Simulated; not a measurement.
System: EuP2Rh2, space group I4/mmm.

```yaml
crystal:
  lattice:
    - [-2.01094, 2.01094, 4.95597]
    - [2.01094, -2.01094, 4.95597]
    - [2.01094, 2.01094, -4.95597]
  atoms:
    - { symbol: Eu, position: [0.00000, 0.00000, 0.00000] }
    - { symbol: P, position: [0.61562, 0.61562, 0.00000] }
    - { symbol: P, position: [0.38438, 0.38438, 0.00000] }
    - { symbol: Rh, position: [0.75000, 0.25000, 0.50000] }
    - { symbol: Rh, position: [0.25000, 0.75000, 0.50000] }
```

Method: LDA with U = 6 eV on Eu f; plane-wave spin-polarised DFT, collinear, default PAW files, self-consistent single point. Run with cutoff 420 eV, 14×14×14 k-mesh, Fermi-Dirac occupations, smearing width 0.1 eV, search for lower states off, initial order ferro +, supercell matrix ([1, 0, 0], [0, 1, 0], [0, 0, 1]), start orbitals atoms, PAW set soft 2, starting moments 7 0 0 0 0 μB. The run is spin-polarised. Functional: LDA with U = 6 eV on Eu f. The cell is a computed entry of a database, at its computed volume; whether it is the phase that this substance takes at low temperature was not checked, so the results belong to this structure alone. The program's own search for lower states was off in the run that this rests on. The 4f shell is half filled, so it carries no orbital moment to first order.

Q: Predict the site moment.

By Hund's rule a half-filled 4f shell holds seven parallel spins, so Eu carries about 7 μB. The site moments add up to 6.77 μB, near the cell's 6.96 μB; the rest lies between the atoms. Symmetry leaves 3 kinds of site among the 5 atoms, and equivalent atoms carry values of equal size. Of the site moment by atom, the largest in size is 6.82 μB, on Eu1.

Site moment by atom:

| atom | site moment (μB) |
| --- | --- |
| Eu1 | 6.82 |
| P2 | -0.01 |
| P3 | -0.01 |
| Rh4 | -0.01 |
| Rh5 | -0.01 |

Measured cost: 45 s on 4 threads of Arm Neoverse V1, shared host (SCF, LDA+U, spin-polarised, EuP2Rh2, 5 atoms, k-mesh 14×14×14, cutoff 420 eV).

[Logs and program files are shortened in this print: banners, set-up blocks, solver, clock and traceback lines can be left out without a mark of their own.]

[Logs are printed without paths, hosts, clocks, repeated set-up lines and the standing remarks that a program may print on its own settings, such as how far it seeks lower states.]

[Hosts, paths, dates, database ids (printed as entryN), source tags and the programs' standing remarks are cut or masked in the printed files.]

[Where a cell is said to come from a database of computed structures, the database is the Materials Project.]
